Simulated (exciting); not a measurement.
Consider Sr2SnO4, space group I4/mmm.

```cif
data_structure
_symmetry_space_group_name_H-M 'P 1'
_symmetry_Int_Tables_number 1
_cell_length_a 6.8847
_cell_length_b 6.8847
_cell_length_c 6.8847
_cell_angle_alpha 145.902
_cell_angle_beta 145.902
_cell_angle_gamma 48.992
_cell_volume 102.10
loop_
_atom_site_label
_atom_site_type_symbol
_atom_site_fract_x
_atom_site_fract_y
_atom_site_fract_z
_atom_site_occupancy
Sn1 Sn 0.00000 0.00000 0.00000 1
Sr2 Sr 0.64700 0.64700 0.00000 1
Sr3 Sr 0.35300 0.35300 0.00000 1
O4 O 0.50000 0.00000 0.50000 1
O5 O 0.00000 0.50000 0.50000 1
O6 O 0.84700 0.84700 0.00000 1
O7 O 0.15300 0.15300 0.00000 1
```

Absorber: atom 2, with 1 O at 2.51 Å, 4 O at 2.73 Å and 4 O at 2.86 Å (9-fold, site symmetry 4mm). Method: exciting, all-electron LAPW+lo, LDA, exchange and screened direct term (singlet BSE), 3×3×3 shifted k points, 45 conduction bands, |G+q| up to 3 bohr⁻¹ (2 in the exchange term), full RPA screening with nempty = 75, Lorentzian half width 0.69 eV.

The database entry behind the starting cell differs from later determinations by our own check (about 0.5 % short), so it need not match the best structure at ambient conditions.

**Question.** What does the Sr L₃ spectrum look like, and is there a bound core exciton?

Bound core exciton? Yes on this mesh: the first bright state (over 5 % of the brightest) lies at -1.10 eV from the Kohn–Sham onset and at -1.75 eV from the lowest bare transition of its own mesh. Maxima (height): -0.8 eV (1.00).

Energy from the Kohn–Sham onset, core level to the lowest empty state found on the meshes used; Im ε in relative units:

| E (eV) | Im ε |
| --- | --- |
| -6.0 | 0.02 |
| -5.5 | 0.03 |
| -5.0 | 0.03 |
| -4.5 | 0.04 |
| -4.0 | 0.05 |
| -3.5 | 0.07 |
| -3.0 | 0.11 |
| -2.5 | 0.17 |
| -2.0 | 0.29 |
| -1.5 | 0.56 |
| -1.0 | 0.93 |
| -0.5 | 0.95 |
| 0.0 | 0.66 |
| 0.5 | 0.41 |
| 1.0 | 0.31 |
| 1.5 | 0.28 |
| 2.0 | 0.25 |
| 2.5 | 0.19 |
| 3.0 | 0.16 |
| 3.5 | 0.14 |
| 4.0 | 0.13 |
| 4.5 | 0.12 |
| 5.0 | 0.10 |
| 5.5 | 0.09 |
| 6.0 | 0.08 |
| 6.5 | 0.07 |
| 7.0 | 0.07 |
| 7.5 | 0.07 |
| 8.0 | 0.07 |
| 8.5 | 0.08 |
| 9.0 | 0.08 |
| 9.5 | 0.08 |
| 10.0 | 0.08 |
| 10.5 | 0.08 |
| 11.0 | 0.08 |
| 11.5 | 0.08 |
| 12.0 | 0.08 |
| 12.5 | 0.09 |
| 13.0 | 0.09 |
| 13.5 | 0.09 |
| 14.0 | 0.09 |
| 14.5 | 0.09 |
| 15.0 | 0.09 |
| 15.5 | 0.09 |
| 16.0 | 0.09 |
| 16.5 | 0.09 |
| 17.0 | 0.10 |
| 17.5 | 0.11 |
| 18.0 | 0.11 |
| 18.5 | 0.10 |
| 19.0 | 0.09 |
| 19.5 | 0.08 |
| 20.0 | 0.08 |
| 20.5 | 0.08 |
| 21.0 | 0.08 |

With 27 k points the binding energies are rough, and fine structure above the first lines is partly noise of the mesh. The kernel cutoff is low for a compact core orbital, so the effect of exchange is a lower bound. The zero comes from the unshifted 3×3×5 ground-state mesh; it is exact only where the band minimum lies on that mesh. The conduction states carry no spin here, so the exchange coupling to the spinor core hole is only partly held. This core level is treated alone, with no coupling to its spin–orbit partner. The Kohn–Sham onset, 1888 eV, is no photon energy (tabulated edge of the element: 1940 eV): the scale needs a rigid shift. Bands and screening come from semilocal DFT, whose small gap overscreens. Vibrations and energy-dependent lifetimes are left out. The structure is a published determination, not relaxed.

Wall times in the study that this comes from, which may hold more runs than are used here (exciting, LDA, LAPW, Sr2SnO4, 7 atoms), all on 2 MPI ranks of Arm Neoverse V1, shared host:

| run | k-mesh | empty bands | runs | wall time |
| --- | --- | --- | --- | --- |
| SCF | 3×3×5 | – | 2 | 5.6 to 6.2 min each |
| core-level BSE | 3×3×3 | 45 | 1 | 46 min |

Each time is that of one step. Some steps read the files of earlier runs, which need not all be listed here.

[Banner, clock and machine lines of the logs are left out without a mark of their own.]

[Logs are printed without paths, hosts, clocks, repeated set-up lines and the standing remarks that a program may print on its own settings, such as how far it seeks lower states.]

[Hosts, paths, dates, database ids (printed as entryN), source tags and the programs' standing remarks are cut or masked in the printed files.]
